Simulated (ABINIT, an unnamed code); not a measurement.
# ZnSiAs2 (I-42d): one GW calculation in two programs, part 2 of 2

Wanted: a cross-check of GW on ZnSiAs2 (I-42d) between programs and kinds of potentials.

ABINIT 10.8.3 and the unnamed code; LDA and many-body steps on it, plane waves. Known limits of the many-body steps: not at the basis limit; mesh may overstate the screening; no spin-orbit coupling; coarse k mesh.

So far. Step 4 (ABINIT, norm-conserving, Godby-Needs plasmon pole): The gap on the mesh goes from 0.93 eV to 1.13 eV, a correction of +0.20 eV. Step 5 (unnamed code, norm-conserving, Godby-Needs plasmon pole): Against G0W0 in ABINIT (2×2×2 mesh, 183 bands, screening to 114.3 eV, Godby-Needs plasmon pole), the gap moves by +0.012 eV.

## (6) the unnamed code, PAW, contour deformation

This step: G0W0 on LDA, plane waves, PAW.

Input file input.yaml:

```yaml
crystal:
  lattice:
    - [-2.8034814401, 2.8034814401, 5.4693400406]
    - [2.8034814401, -2.8034814401, 5.4693400406]
    - [2.8034814401, 2.8034814401, -5.4693400406]
  atoms:
    - { symbol: Zn, position: [0.0, 0.0, 0.0] }
    - { symbol: Zn, position: [0.75, 0.25, 0.5] }
    - { symbol: Si, position: [0.5, 0.5, 0.0] }
    - { symbol: Si, position: [0.25, 0.75, 0.5] }
    - { symbol: As, position: [0.875, 0.86220828, 0.48720828] }
    - { symbol: As, position: [0.13779172, 0.625, 0.01279172] }
    - { symbol: As, position: [0.61220828, 0.125, 0.98720828] }
    - { symbol: As, position: [0.375, 0.38779172, 0.51279172] }
kpoints:
  mp_grid: { grid: [2, 2, 2] }
hamiltonian:
  xc: lda
scf:
  occupations: { method: fixed }
gw:
  n_empty_bands: 113
  ecut_chi: 114.29
  qp_bands: [v2, c2]
  qp_kpoints: [[0.0, 0.0, 0.0]]
  screening: { model: contour_deformation }
```

The run is started by

```sh
$ dft run input.yaml --threads 16 --pin off --max-ram 29491MiB --backend cpu --events-out ev --progress --plain --runs-dir out
```

Numbers of over 12 decimals in the logs are rounded to 6 here.

Output:

```text
[...]
Crystal: 8 atoms, lattice volume = 171.945 Å³
Basis set: ecut = 420 eV, 3387 PW (Γ)
Bands: 56, of which v1, the nominal top of the filled ones, is band 46 counted from 1 (45 counted from 0)
Symmetry: 8 space group operations
[...]
k-points: 4 of 8
[...]
SCF iter   1: F=—  HF=-26805.456629 eV  |F-HF|=—  |Δ(HF+E_count)|=         —  Δρ=3.97e-3  dr2=2.15e-2  ethr=1.77e-3  ⟨swp⟩=4.5  Hψ=757  notcnv=0  defer=29
[...]
SCF iter   8: F=-26805.447345 eV  HF=-26805.447345 eV  |F-HF|=1.70e-9  |Δ(HF+E_count)|=   2.05e-8  Δρ=2.00e-6  dr2=8.54e-9  ethr=1.09e-10  ⟨swp⟩=9.8  Hψ=941  notcnv=0
SCF 1 converged in 8 iterations: F = -26805.447345 eV  dr2 = 8.54e-9
[...]
NSCF: frozen V_eff on 4 k-points
G₀W₀ screening: q 1/4
[... further progress lines ...]
[...]
SCF converged after 8 iterations
Free energy (F): -26805.447345 eV
[...]
Internal energy: -26805.447345 eV  (E = F + TS)
E sigma→0 (E₀):  -26805.447345 eV
Fermi energy:    7.674141 eV
[...]
--- Band table (eV) ---
  k-point 0: bands = [... 42 lower, 5.2595, 7.5372, 7.5372, 7.6741, 8.6017, 8.7214, 9.2917, 10.5930, ... 6 higher]
  k-point 1: bands = [... 42 lower, 6.5289, 6.5289, 7.0281, 7.0281, 8.7733, 8.7733, 10.2935, 10.2935, ... 6 higher]
  k-point 2: bands = [... 42 lower, 5.3228, 5.8684, 6.1370, 6.7903, 10.0368, 10.1590, 10.2578, 11.2643, ... 6 higher]
  k-point 3: bands = [... 42 lower, 5.7281, 5.7281, 6.4703, 6.4703, 8.8919, 8.8919, 9.0790, 9.0790, ... 6 higher]
--- G₀W₀: contour deformation, 7 samples at zero and on the imaginary axis and 0 off it, 8 q-points, 113 empty bands' worth ---
[...]
0    45      7.5372   -17.5976     1.9620   -15.8634  0.7539     7.7640     7.7650  root
     0    46      7.6741   -17.7047     2.0053   -15.9109  0.7531     7.8846     7.8856  root
     0    47      8.6017   -10.7588    -4.0053   -15.8607  0.7582     9.7418     9.6983  root
     0    48      8.7214    -7.0195    -3.6930   -11.1334  0.7670     9.1471     9.1422  root
```

Elapsed: 4.3 s, on 16 threads of Arm Neoverse V1, shared host; peak memory 0.8 GiB; 44 s of CPU time.

Numbers from this step:

* G0W0 gap on the points computed: 1.257 eV
* starting gap on the mesh: 0.9276 eV
* Z at the valence top: 0.7531
* Z at the conduction bottom: 0.7670
* k of the valence top: 0, 0, 0
* k of the conduction bottom: 0, 0, 0
* gap by the linearised equation: 1.262 eV

Against G0W0 in ABINIT (2×2×2 mesh, 183 bands, screening to 114.3 eV, Godby-Needs plasmon pole), the gap moves by +0.125 eV.

## (7) the unnamed code, norm-conserving, contour deformation

This step: G0W0 on LDA, plane waves, norm-conserving pseudopotentials.

Edit input.yaml of step 6 so:

```diff
@@ -18,2 +18,3 @@
   xc: lda
+  pseudopotentials: { kind: nc, accuracy: stringent }
 scf:
@@ -26 +27,4 @@
   screening: { model: contour_deformation }
+  pair_densities: pseudo
+basis:
+  ecutwfc: 1197.3
```

Output:

```text
[...]
Crystal: 8 atoms, lattice volume = 171.945 Å³
Basis set: ecut = 1197.3 eV, 16159 PW (Γ)
Bands: 84, of which v1, the nominal top of the filled ones, is band 70 counted from 1 (69 counted from 0)
Symmetry: 8 space group operations
[...]
k-points: 4 of 8
[...]
k-point 3: bands = [... 66 lower, 7.0908, 7.0908, 7.8325, 7.8325, 10.2577, 10.2577, 10.4443, 10.4443, ... 10 higher]
[...]
0    69      8.9009   -16.3147     1.9300   -14.6376  0.7546     9.1525     9.1538  root
     0    70      9.0382   -16.3821     1.9654   -14.6579  0.7540     9.2783     9.2795  root
     0    71      9.9579    -9.3011    -3.9495   -14.1364  0.7576    10.8891    10.8437  root
     0    72     10.0874    -6.1823    -3.7027   -10.2432  0.7671    10.4492    10.4457  root
[key lines of the parts left out:]
SCF converged after 8 iterations
Free energy (F): -45161.968703 eV
Fermi energy:    9.038180 eV
```

The job ended after 13 s (16 threads; peak memory 2 GiB).

Numbers from this step:

```yaml
g0w0_gap_on_the_points_computed: 1.166 eV
starting_gap_on_the_mesh: 0.9197 eV
k_of_the_valence_top: 0, 0, 0
k_of_the_conduction_bottom: 0, 0, 0
gap_by_the_linearised_equation: 1.171 eV
```

Against G0W0 in the unnamed code (2×2×2 mesh, 159 bands, screening to 114.29 eV, contour deformation), the gap moves by −0.090 eV.

## (8) The runs together

Times are wall times on the hardware named with each run, good to a factor of about two. A run's time includes the screening step that it read.

| run | mesh | bands | screening cutoff (eV) | DFT gap (eV) | gap on the mesh (eV) | direct (eV) | ε∞ used | time |
| --- | --- | --- | --- | --- | --- | --- | --- | --- |
| ABINIT, norm-conserving, Godby-Needs plasmon pole | 2×2×2 | 183 | 114.3 | 0.933 | 1.132 | 1.132 | 42.50 | - |
| unnamed code, norm-conserving, Godby-Needs plasmon pole | 2×2×2 | 183 | 114.29 | 0.920 | 1.144 | - | 47.17 | 12 s |
| unnamed code, PAW, contour deformation | 2×2×2 | 159 | 114.29 | 0.928 | 1.257 | - | 46.44 | 4.3 s |
| unnamed code, norm-conserving, contour deformation | 2×2×2 | 183 | 114.29 | 0.920 | 1.166 | - | 47.17 | 13 s |

## (9) What came out

* ABINIT, norm-conserving, Godby-Needs plasmon pole: 1.132 eV
* the unnamed code, norm-conserving, Godby-Needs plasmon pole: 1.144 eV
* the unnamed code, PAW, contour deformation: 1.257 eV
* the unnamed code, norm-conserving, contour deformation: 1.166 eV
* known limits: not at the basis limit; mesh may overstate the screening; no spin-orbit coupling; coarse k mesh

In words: unnamed code, norm-conserving, Godby-Needs plasmon pole lies +0.012 eV from ABINIT, norm-conserving, Godby-Needs plasmon pole; the starts differ by −0.014 eV and the shifts by +0.026 eV. The unnamed code, PAW, contour deformation lies +0.125 eV from ABINIT, norm-conserving, Godby-Needs plasmon pole; the starts differ by −0.006 eV and the shifts by +0.130 eV. The unnamed code solves the quasiparticle equation for its root while ABINIT linearises it; linearised, the unnamed code gives 1.263 eV, +0.131 eV from ABINIT. The unnamed code, norm-conserving, contour deformation lies +0.034 eV from ABINIT, norm-conserving, Godby-Needs plasmon pole; the starts differ by −0.014 eV and the shifts by +0.048 eV. The unnamed code solves the quasiparticle equation for its root while ABINIT linearises it; linearised, the unnamed code gives 1.171 eV, +0.039 eV from ABINIT. Rows with PAW differ in potentials and in the treatment of core-valence exchange; only pairs with norm-conserving files and the same frequency model test the programs themselves. The unnamed code builds its density on the GW mesh itself and its time holds the whole chain; ABINIT read a density from a denser mesh. Bands and cutoff are finite, so the gap is not at the basis limit. The miss can reach some tenths of an eV and take either sign; the mesh is an error of its own. In the G0W0 runs levels were corrected at 1 k point alone, so a gap called «on the mesh» is the least over those, and an edge elsewhere would be missed. The 2×2×2 mesh is coarse for this cell (its supercell is 14 Å along the shortest edge). The RPA ε∞ on it, from the LDA start, is 42.62 and 56.26; such meshes misread the long-range screening, most where the gap is narrow. The RPA ε∞ on this mesh reaches over 25; with a narrow direct gap a coarse mesh can overstate it, and the correction is then too small. The many-body steps are scalar-relativistic: spin-orbit coupling is not in them.

[Paths, hosts, dates, memory and timing lines, banners, echoed tables and standing remarks are left out of the program output.]

[Logs are printed without paths, hosts, clocks, repeated set-up lines and the standing remarks that a program may print on its own settings, such as how far it seeks lower states.]

[Runs of the session that timed out or met a known fault of the program may be left out.]

[Hosts, paths, dates, database ids (printed as entryN), source tags and the programs' standing remarks are cut or masked in the printed files.]

[G0W0 gaps are taken among the corrected bands and points alone; a level outside them can change the order at an edge.]

[Where the unnamed code stands beside ABINIT at settings called matched, ABINIT's density can come from a denser mesh and the files from another edition; pairs whose starting gaps differed by over 0.03 eV were left out, so agreement reads better than it is.]
